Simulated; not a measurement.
# HgSe (F-43m): a volume series of phonon spectra, part 3 of 4

Which modes of HgSe drive its thermal expansion?

DFT PBEsol, scalar-relativistic, plane waves, PAW.

So far, highest frequency (cm⁻¹): step 5 (lattice dynamics at this volume, V/V0 1) 178.

## (9) Lattice dynamics at this volume, V/V0 0.985

Phonons at this volume give one point of F(V, T); meshes stay fixed along the series.

Input file input.yaml:

```yaml
crystal:
  lattice:
    - [0.0, 3.0509640375, 3.0509640375]
    - [3.0509640375, 0.0, 3.0509640375]
    - [3.0509640375, 3.0509640375, 0.0]
  atoms:
    - { symbol: Hg, position: [0.0, 0.0, 0.0] }
    - { symbol: Se, position: [0.25, 0.25, 0.25] }
kpoints:
  mp_grid: { grid: [12, 12, 12] }
hamiltonian:
  xc: pbesol
scf:
  occupations: { method: methfessel_paxton, width: 0.2 }
  lower_state_search: "off"
output:
  eigenvalues: true
phonons:
  method: dfpt
  qmesh: [4, 4, 4]
  temperatures: { t_max: 1000, t_step: 50 }
  qpath:
    path:
      - [[0.0, 0.0, 0.0], [-0.5, -0.5, 0.0], [-0.375, -0.375, 0.25]]
      - [[-0.375, 0.0, 0.375], [0.0, 0.0, 0.0], [0.0, 0.0, 0.5], [-0.5, -0.25, 0.25], [-0.5, -0.5, 0.0]]
    npoints: 10
```

Run with:

```bash
$ dft run input.yaml --threads 4 --pin off --max-ram 8192MiB --backend cpu --events-out ev --progress --plain --runs-dir out
```

Numbers of over 12 decimals in the logs are rounded to 6 here.

What it wrote:

```text
[...]
Crystal: 2 atoms, lattice volume = 56.799 Å³
Basis set: ecut = 420 eV, 1067 PW (Γ), exchange–correlation on 60×60×60 points (8 copies of the dense FFT grid, shifted against one another)
Bands: 22, of which v1, the nominal top of the filled ones, is band 18 counted from 1 (17 counted from 0)
Symmetry: 24 space group operations
k-points: 72 of 1728 (time reversal used)
[...]
k-point 71: bands = [... 14 lower, 2.7861, 3.2849, 5.8346, 6.1529, 12.1242, 13.5972, 14.5442, 15.8921]
[...]
ASR residual: 7.430e-5 → 0.000e0 eV/Å²; symmetrization residual: 6.476e-6 eV/Å²
  ASR residual per site (eV/Å²): 2.22e-5 7.43e-5
  Γ frequencies (cm⁻¹): 0.00 0.00 0.00 128.72 128.72 128.72
--- Phonons (arbitrary-q DFPT): 8 irreducible q on the 4×4×4 mesh ---
[...]
interpolated dispersion: 62 rows × 6 modes
[...]
[key lines of the parts left out:]
SCF converged after 8 iterations
Free energy (F): -19092.627836 eV
Fermi energy:    8.608378 eV
```

Run time: 8.5 min. Hardware: 4 threads of Arm Neoverse V1, shared host; peak memory 4.2 GiB; 33 min of CPU time.

No LO-TO term. Phonon branches along the path, in cm⁻¹:

| point | branch 1 | branch 2 | branch 3 | branch 4 | branch 5 | branch 6 |
| --- | --- | --- | --- | --- | --- | --- |
| Γ | 0 | 0 | 0 | 129 | 129 | 129 |
| halfway | 23 | 23 | 69 | 154 | 154 | 168 |
| X | 15 | 15 | 98 | 170 | 171 | 171 |
| halfway | 17 | 20 | 96 | 167 | 170 | 177 |
| U | 21 | 22 | 93 | 166 | 166 | 182 |
| jump to K | 21 | 22 | 93 | 166 | 166 | 182 |
| halfway | 17 | 34 | 70 | 146 | 157 | 172 |
| Γ | 0 | 0 | 0 | 129 | 129 | 129 |
| halfway | 19 | 19 | 66 | 142 | 142 | 171 |
| L | 20 | 20 | 87 | 151 | 151 | 180 |
| halfway | 21 | 27 | 87 | 159 | 163 | 181 |
| W | 22 | 30 | 92 | 163 | 174 | 180 |
| halfway | 19 | 24 | 95 | 165 | 173 | 177 |
| X | 15 | 15 | 98 | 170 | 171 | 171 |

The phonon branches as a text plot (rows in cm⁻¹):

```
    179 |              *********             ******************
    171 |      **********       *           *           *********
    164 |    **  *     ********* *         *          *********
    156 |      **           *** * **               ****
    149 |   ***                ***        *  ******
    141 |  **                    ****    * **
    133 | **                      ****  ***
    126 |*                            **
    118 |
    111 |
    103 |
     95 |         *********                               *******
     88 |        *         **                  ***********
     80 |       *            ***              *
     72 |      *                *            *
     65 |                        *          *
     57 |    **                            *
     50 |                         **
     42 |   *                             *
     34 |  *                   ***  *                    *
     27 |      **           ***   **     *         ****** ****
     19 | * ***  **** ***********   **  *  **********************
     11 |  *         **          ***     **                     *
      4 |**                         *****
         Γ           X  U|K            Γ         L        W     X
```

No mode is imaginary beyond numerical noise at the solved wavevectors. The highest zone-centre mode (no LO–TO term) moved by +3.7 % for a volume change of -1.5 %.

## (10) A cell at another volume, V/V0 1.03

Symmetry fixes every atom, so a single point at the scaled cell gives the energy and pressure of this member.

The cell differs from the one that the last finished run ended in (a 4.315 → 4.379 Å, b 4.315 → 4.379 Å, c 4.315 → 4.379 Å).

input.yaml, the sections that differ from step 9:

```yaml
crystal:
  lattice:
    - [0.0, 3.0967353135, 3.0967353135]
    - [3.0967353135, 0.0, 3.0967353135]
    - [3.0967353135, 3.0967353135, 0.0]
  atoms:
    - { symbol: Hg, position: [0.0, 0.0, 0.0] }
    - { symbol: Se, position: [0.25, 0.25, 0.25] }
output:
  forces: true
  stress: true
  eigenvalues: true
# kpoints, hamiltonian, scf: as in step 9
# phonons: removed
```

What it wrote:

```text
[...]
Crystal: 2 atoms, lattice volume = 59.394 Å³
Basis set: ecut = 420 eV, 1211 PW (Γ), exchange–correlation on 60×60×60 points (8 copies of the dense FFT grid, shifted against one another)
Bands: 22, of which v1, the nominal top of the filled ones, is band 18 counted from 1 (17 counted from 0)
Symmetry: 24 space group operations
[...]
k-points: 72 of 1728 (time reversal used)
[...]
--- Band table (eV; the first three rows and the last of 72) ---
  k-point 0: bands = [... 14 lower, 1.6474, 6.7486, 7.8389, 7.8389, 7.8389, 13.3334, 13.3334, 13.3334]
  k-point 1: bands = [... 14 lower, 1.6462, 6.3259, 7.7724, 7.7724, 8.1506, 13.1027, 13.4289, 13.4289]
  k-point 2: bands = [... 14 lower, 1.6453, 5.5417, 7.5982, 7.5982, 8.5754, 12.8855, 13.6613, 13.6613]
  k-point 71: bands = [... 14 lower, 2.1767, 2.8159, 5.3489, 5.6034, 11.2657, 12.9055, 13.7840, 15.2131]
[key lines of the parts left out:]
SCF converged after 6 iterations
Free energy (F): -19092.622115 eV
Fermi energy:    7.887037 eV
P = ⅓ Tr σ = -1.4162 GPa (-14.162 kbar)
```

The job ended after 2.1 s (4 threads; peak memory 0.43 GiB).

The run ends at a pressure of -1.42 GPa.

## (11) Phonons, V/V0 1.03

Phonons at this volume give one point of F(V, T); meshes stay fixed along the series.

input.yaml, the sections that differ from step 10:

```yaml
output:
  eigenvalues: true
phonons:
  method: dfpt
  qmesh: [4, 4, 4]
  temperatures: { t_max: 1000, t_step: 50 }
  qpath:
    path:
      - [[0.0, 0.0, 0.0], [-0.5, -0.5, 0.0], [-0.375, -0.375, 0.25]]
      - [[-0.375, 0.0, 0.375], [0.0, 0.0, 0.0], [0.0, 0.0, 0.5], [-0.5, -0.25, 0.25], [-0.5, -0.5, 0.0]]
    npoints: 10
# crystal, kpoints, hamiltonian, scf: as in step 10
```

What it wrote:

```text
[...]
Crystal: 2 atoms, lattice volume = 59.394 Å³
Basis set: ecut = 420 eV, 1211 PW (Γ), exchange–correlation on 60×60×60 points (8 copies of the dense FFT grid, shifted against one another)
Bands: 22, of which v1, the nominal top of the filled ones, is band 18 counted from 1 (17 counted from 0)
Symmetry: 24 space group operations
k-points: 72 of 1728 (time reversal used)
[...]
k-point 71: bands = [... 14 lower, 2.1765, 2.8158, 5.3488, 5.6032, 11.2656, 12.9052, 13.7839, 15.2125]
[...]
ASR residual: 1.871e-5 → 0.000e0 eV/Å²; symmetrization residual: 7.349e-6 eV/Å²
  ASR residual per site (eV/Å²): 1.87e-5 1.43e-5
  Γ frequencies (cm⁻¹): 0.00 0.00 0.00 115.26 115.26 115.26
--- Phonons (arbitrary-q DFPT): 8 irreducible q on the 4×4×4 mesh ---
[...]
interpolated dispersion: 62 rows × 6 modes
[...]
[key lines of the parts left out:]
SCF converged after 9 iterations
Free energy (F): -19092.622115 eV
Fermi energy:    7.886917 eV
```

Elapsed: 8.9 min, on 4 threads; peak memory 4.4 GiB.

No LO-TO term. The phonon branches at the labelled points (cm⁻¹):

| point | branch 1 | branch 2 | branch 3 | branch 4 | branch 5 | branch 6 |
| --- | --- | --- | --- | --- | --- | --- |
| Γ | 0 | 0 | 0 | 115 | 115 | 115 |
| halfway | 26 | 26 | 65 | 140 | 140 | 157 |
| X | 22 | 22 | 92 | 157 | 157 | 158 |
| halfway | 23 | 25 | 90 | 154 | 156 | 163 |
| U | 25 | 25 | 87 | 152 | 154 | 168 |
| jump to K | 25 | 25 | 87 | 152 | 154 | 168 |
| halfway | 20 | 35 | 67 | 132 | 144 | 160 |
| Γ | 0 | 0 | 0 | 115 | 115 | 115 |
| halfway | 21 | 21 | 63 | 129 | 129 | 159 |
| L | 24 | 24 | 83 | 137 | 137 | 167 |
| halfway | 24 | 30 | 82 | 146 | 150 | 168 |
| W | 26 | 33 | 86 | 151 | 160 | 166 |
| halfway | 24 | 28 | 89 | 152 | 158 | 164 |
| X | 22 | 22 | 92 | 157 | 157 | 158 |

The phonon branches as a text plot (rows in cm⁻¹):

```
    165 |              *********             ******************
    158 |      *********        *           *           *********
    151 |    **  ***   ********* *         *          *********
    144 |       *           *** * **                ***
    137 |   ****               * *        *   ******
    130 |  **                   *****    *  **
    123 |  *                      ****    **
    116 |**                         ******
    109 |
    102 |
     95 |            **                                        **
     88 |         ***  *****                             ******
     81 |        *          ***                **********
     74 |       *              *             **
     67 |      *                *
     60 |                        *          *
     53 |    **                            *
     46 |   *                     **
     39 |                                 *
     32 |  *                 *****  *    *           *********
     25 |    *******************  **         ********************
     18 | ***                   **  **  *  **
     11 | *                       ****   **
      4 |*                           ****
         Γ           X  U|K            Γ         L        W     X
```

No mode is imaginary beyond numerical noise at the solved wavevectors. The highest zone-centre mode (no LO–TO term) moved by -7.1 % for a volume change of +3.0 %.

## (12) A cell at another volume, V/V0 0.97

Symmetry fixes every atom, so a single point at the scaled cell gives the energy and pressure of this member.

input.yaml, the sections that differ from step 11:

```yaml
crystal:
  lattice:
    - [0.0, 3.0353976236, 3.0353976236]
    - [3.0353976236, 0.0, 3.0353976236]
    - [3.0353976236, 3.0353976236, 0.0]
  atoms:
    - { symbol: Hg, position: [0.0, 0.0, 0.0] }
    - { symbol: Se, position: [0.25, 0.25, 0.25] }
output:
  forces: true
  stress: true
  eigenvalues: true
  write_density: true
  write_potential: true
  elf: true
  volumetric_format: npy
# kpoints, hamiltonian, scf: as in step 11
# phonons: removed
```

What it wrote:

```text
[...]
Crystal: 2 atoms, lattice volume = 55.934 Å³
Basis set: ecut = 420 eV, 1067 PW (Γ), exchange–correlation on 60×60×60 points (8 copies of the dense FFT grid, shifted against one another)
Bands: 22, of which v1, the nominal top of the filled ones, is band 18 counted from 1 (17 counted from 0)
Symmetry: 24 space group operations
[...]
k-points: 72 of 1728 (time reversal used)
[...]
--- Band table (eV; the first three rows and the last of 72) ---
  k-point 0: bands = [... 14 lower, 2.3736, 7.7938, 8.8167, 8.8167, 8.8167, 14.2385, 14.2385, 14.2385]
  k-point 1: bands = [... 14 lower, 2.3721, 7.3232, 8.7412, 8.7412, 9.1561, 14.0123, 14.3429, 14.3429]
  k-point 2: bands = [... 14 lower, 2.3707, 6.4685, 8.5442, 8.5442, 9.5909, 13.8197, 14.5954, 14.5954]
  k-point 71: bands = [... 14 lower, 3.0017, 3.4526, 6.0066, 6.3486, 12.4275, 13.8428, 14.8130, 16.1332]
[key lines of the parts left out:]
SCF converged after 6 iterations
Free energy (F): -19092.621103 eV
Fermi energy:    8.864821 eV
P = ⅓ Tr σ = 1.6970 GPa (16.970 kbar)
```

It took 2.8 s on 4 threads; peak memory 0.43 GiB; 10 s of CPU time.

The run ends at a pressure of 1.70 GPa.

## (13) Phonons, V/V0 0.97

Phonons at this volume give one point of F(V, T); meshes stay fixed along the series.

input.yaml, the sections that differ from step 12:

```yaml
output:
  eigenvalues: true
phonons:
  method: dfpt
  qmesh: [4, 4, 4]
  temperatures: { t_max: 1000, t_step: 50 }
  qpath:
    path:
      - [[0.0, 0.0, 0.0], [-0.5, -0.5, 0.0], [-0.375, -0.375, 0.25]]
      - [[-0.375, 0.0, 0.375], [0.0, 0.0, 0.0], [0.0, 0.0, 0.5], [-0.5, -0.25, 0.25], [-0.5, -0.5, 0.0]]
    npoints: 10
# crystal, kpoints, hamiltonian, scf: as in step 12
```

What it wrote:

```text
[...]
Crystal: 2 atoms, lattice volume = 55.934 Å³
Basis set: ecut = 420 eV, 1067 PW (Γ), exchange–correlation on 60×60×60 points (8 copies of the dense FFT grid, shifted against one another)
Bands: 22, of which v1, the nominal top of the filled ones, is band 18 counted from 1 (17 counted from 0)
Symmetry: 24 space group operations
k-points: 72 of 1728 (time reversal used)
[...]
k-point 71: bands = [... 14 lower, 3.0017, 3.4526, 6.0065, 6.3486, 12.4274, 13.8426, 14.8130, 16.1329]
[...]
ASR residual: 7.561e-5 → 0.000e0 eV/Å²; symmetrization residual: 6.459e-6 eV/Å²
  ASR residual per site (eV/Å²): 2.05e-5 7.56e-5
  Γ frequencies (cm⁻¹): 0.00 0.00 0.00 133.43 133.43 133.43
--- Phonons (arbitrary-q DFPT): 8 irreducible q on the 4×4×4 mesh ---
[...]
interpolated dispersion: 62 rows × 6 modes
[...]
[key lines of the parts left out:]
SCF converged after 8 iterations
Free energy (F): -19092.621103 eV
Fermi energy:    8.864788 eV
```

Elapsed: 8.7 min, on 4 threads; peak memory 4.2 GiB; 34 min of CPU time.

No mode is imaginary beyond numerical noise at the solved wavevectors. The highest zone-centre mode (no LO–TO term) moved by +7.5 % for a volume change of -3.0 %.

## (14) A cell at another volume, V/V0 1.05

Symmetry fixes every atom, so a single point at the scaled cell gives the energy and pressure of this member.

The cell differs from the one that the last finished run ended in (a 4.293 → 4.408 Å, b 4.293 → 4.408 Å, c 4.293 → 4.408 Å).

input.yaml, the sections that differ from step 13:

```yaml
crystal:
  lattice:
    - [0.0, 3.1166505574, 3.1166505574]
    - [3.1166505574, 0.0, 3.1166505574]
    - [3.1166505574, 3.1166505574, 0.0]
  atoms:
    - { symbol: Hg, position: [0.0, 0.0, 0.0] }
    - { symbol: Se, position: [0.25, 0.25, 0.25] }
output:
  forces: true
  stress: true
  eigenvalues: true
# kpoints, hamiltonian, scf: as in step 13
# phonons: removed
```

What it wrote:

```text
[...]
Crystal: 2 atoms, lattice volume = 60.547 Å³
Basis set: ecut = 420 eV, 1243 PW (Γ), exchange–correlation on 60×60×60 points (8 copies of the dense FFT grid, shifted against one another)
Bands: 22, of which v1, the nominal top of the filled ones, is band 18 counted from 1 (17 counted from 0)
Symmetry: 24 space group operations
[...]
k-points: 72 of 1728 (time reversal used)
[...]
--- Band table (eV; the first three rows and the last of 72) ---
  k-point 0: bands = [... 14 lower, 1.4218, 6.4283, 7.5399, 7.5399, 7.5399, 13.0543, 13.0543, 13.0543]
  k-point 1: bands = [... 14 lower, 1.4208, 6.0206, 7.4761, 7.4761, 7.8426, 12.8226, 13.1472, 13.1472]
  k-point 2: bands = [... 14 lower, 1.4200, 5.2584, 7.3088, 7.3088, 8.2633, 12.5984, 13.3733, 13.3733]
  k-point 71: bands = [... 14 lower, 1.9222, 2.6222, 5.1462, 5.3757, 10.9068, 12.6177, 13.4667, 14.9301]
[key lines of the parts left out:]
SCF converged after 6 iterations
Free energy (F): -19092.608950 eV
Fermi energy:    7.587618 eV
P = ⅓ Tr σ = -2.2266 GPa (-22.266 kbar)
```

It took 2.6 s on 4 threads; peak memory 0.43 GiB; 9.4 s of CPU time.

The run ends at a pressure of -2.23 GPa.

## (15) Phonons, V/V0 1.05

Phonons at this volume give one point of F(V, T); meshes stay fixed along the series.

input.yaml, the sections that differ from step 14:

```yaml
output:
  eigenvalues: true
phonons:
  method: dfpt
  qmesh: [4, 4, 4]
  temperatures: { t_max: 1000, t_step: 50 }
  qpath:
    path:
      - [[0.0, 0.0, 0.0], [-0.5, -0.5, 0.0], [-0.375, -0.375, 0.25]]
      - [[-0.375, 0.0, 0.375], [0.0, 0.0, 0.0], [0.0, 0.0, 0.5], [-0.5, -0.25, 0.25], [-0.5, -0.5, 0.0]]
    npoints: 10
# crystal, kpoints, hamiltonian, scf: as in step 14
```

What it wrote:

```text
[...]
Crystal: 2 atoms, lattice volume = 60.547 Å³
Basis set: ecut = 420 eV, 1243 PW (Γ), exchange–correlation on 60×60×60 points (8 copies of the dense FFT grid, shifted against one another)
Bands: 22, of which v1, the nominal top of the filled ones, is band 18 counted from 1 (17 counted from 0)
Symmetry: 24 space group operations
k-points: 72 of 1728 (time reversal used)
[...]
k-point 71: bands = [... 14 lower, 1.9220, 2.6221, 5.1460, 5.3755, 10.9067, 12.6173, 13.4665, 14.9295]
[...]
ASR residual: 9.839e-6 → 0.000e0 eV/Å²; symmetrization residual: 7.354e-6 eV/Å²
  ASR residual per site (eV/Å²): 4.16e-6 9.84e-6
  Γ frequencies (cm⁻¹): 0.00 0.00 0.00 109.57 109.57 109.57
--- Phonons (arbitrary-q DFPT): 8 irreducible q on the 4×4×4 mesh ---
[...]
interpolated dispersion: 62 rows × 6 modes
[...]
[key lines of the parts left out:]
SCF converged after 9 iterations
Free energy (F): -19092.608950 eV
Fermi energy:    7.587495 eV
```

Wall time 9.9 min (4 threads); peak memory 4.4 GiB.

No LO-TO term. Phonon branches along the path, in cm⁻¹:

| point | branch 1 | branch 2 | branch 3 | branch 4 | branch 5 | branch 6 |
| --- | --- | --- | --- | --- | --- | --- |
| Γ | 0 | 0 | 0 | 110 | 110 | 110 |
| halfway | 26 | 26 | 63 | 134 | 134 | 152 |
| X | 23 | 23 | 90 | 151 | 151 | 153 |
| halfway | 24 | 26 | 88 | 149 | 150 | 157 |
| U | 25 | 26 | 85 | 146 | 149 | 162 |
| jump to K | 25 | 26 | 85 | 146 | 149 | 162 |
| halfway | 20 | 35 | 65 | 126 | 138 | 155 |
| Γ | 0 | 0 | 0 | 110 | 110 | 110 |
| halfway | 21 | 21 | 61 | 123 | 123 | 154 |
| L | 25 | 25 | 82 | 132 | 132 | 162 |
| halfway | 25 | 30 | 80 | 140 | 144 | 162 |
| W | 26 | 33 | 83 | 146 | 154 | 161 |
| halfway | 25 | 29 | 86 | 147 | 152 | 158 |
| X | 23 | 23 | 90 | 151 | 151 | 153 |

The phonon branches as a text plot (rows in cm⁻¹):

```
    160 |        *     *********             ******************
    153 |      ** ******        *           *            ********
    146 |    **  ***   ********* *         *          **********
    139 |       *           *   * **                ****
    132 |   *  *             *** *        *    ******
    126 |  * **                 * ***    *  ***
    119 |  **                    ****     **
    112 |**                         ******
    105 |
     98 |
     92 |           ***                                        **
     85 |         **   *****                     *      *******
     78 |        *          ***                ** ******
     71 |       *              *             **
     65 |      *                *           *
     58 |                        *
     51 |    **                            *
     44 |   *                     **      *
     37 |                      **
     31 |  *               * **  *  *    *          ***********
     24 |   ********************  **        *********************
     17 | **                    **  **  * **
     10 | *                       ****   *
      3 |*                           ****
         Γ           X  U|K            Γ         L        W     X
```

No mode is imaginary beyond numerical noise at the solved wavevectors. The highest zone-centre mode (no LO–TO term) moved by -11.7 % for a volume change of +5.0 %.

(Part 3 of 4 ends here.)

[Logs are printed without paths, hosts, clocks, repeated set-up lines and the standing remarks that a program may print on its own settings, such as how far it seeks lower states.]

[Hosts, paths, dates, database ids (printed as entryN), source tags and the programs' standing remarks are cut or masked in the printed files.]

[A step with changed settings may run another functional than the one named; its input shows which.]

[Of the runs on displaced cells, only some may be shown.]
